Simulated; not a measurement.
In doubt: masses and optical values from hybrid runs of this build are listed as unsure (in some of the runs), which bears on the screening that GW takes from such a start.

Two G0W0 runs on ZrO2 (P4_2/nmc).

```yaml
crystal:
  lattice:
    - [3.59610, 0.00000, 0.00000]
    - [0.00000, 3.59610, 0.00000]
    - [0.00000, 0.00000, 5.17700]
  atoms:
    - { symbol: Zr, position: [0.00000, 0.00000, 0.00000] }
    - { symbol: Zr, position: [0.50000, 0.50000, 0.50000] }
    - { symbol: O, position: [0.00000, 0.50000, 0.20300] }
    - { symbol: O, position: [0.00000, 0.50000, 0.70300] }
    - { symbol: O, position: [0.50000, 0.00000, 0.29700] }
    - { symbol: O, position: [0.50000, 0.00000, 0.79700] }
```

The cell and positions come from the Crystallography Open Database and are kept as given unless a step says otherwise. This is not the form that ZrO2 usually takes at ambient conditions.

The first (start PBE, 6×6×4 mesh, 398 empty bands, screening to 190 eV, hard PAW files; 1 × NVIDIA H100 80GB HBM3 (shared by 3 runs) with 4 threads of AMD EPYC 7R13 (Zen 3), shared host) gave, on its mesh: starting gap 4.03 eV, G0W0 gap 5.59 eV, RPA ε∞ (mean) 5.31, 85 s.

The second gave: starting gap 6.43 eV, G0W0 gap 6.43 eV, RPA ε∞ (mean) 3.96, 3.2 min.

Q: What was changed in the input? Choose among start, files, mesh, bands and cutoff, frequency model or another key.

Changed: start from PBE to PBE0. A jump of this size in the start, with ε∞ moving the other way, marks another functional. Other changes could give like numbers; this is the one that was made.

Limits: not at the basis limit; no spin-orbit coupling.

[Paths, hosts, dates, memory and timing lines, banners, echoed tables and standing remarks are left out of the program output.]

[Logs are printed without paths, hosts, clocks, repeated set-up lines and the standing remarks that a program may print on its own settings, such as how far it seeks lower states.]

[Runs of the session that timed out or met a known fault of the program may be left out.]

[Cells called generated may have been cut or substituted from an entry of the Crystallography Open Database or the Materials Project.]

[Hosts, paths, dates, database ids (printed as entryN), source tags and the programs' standing remarks are cut or masked in the printed files.]
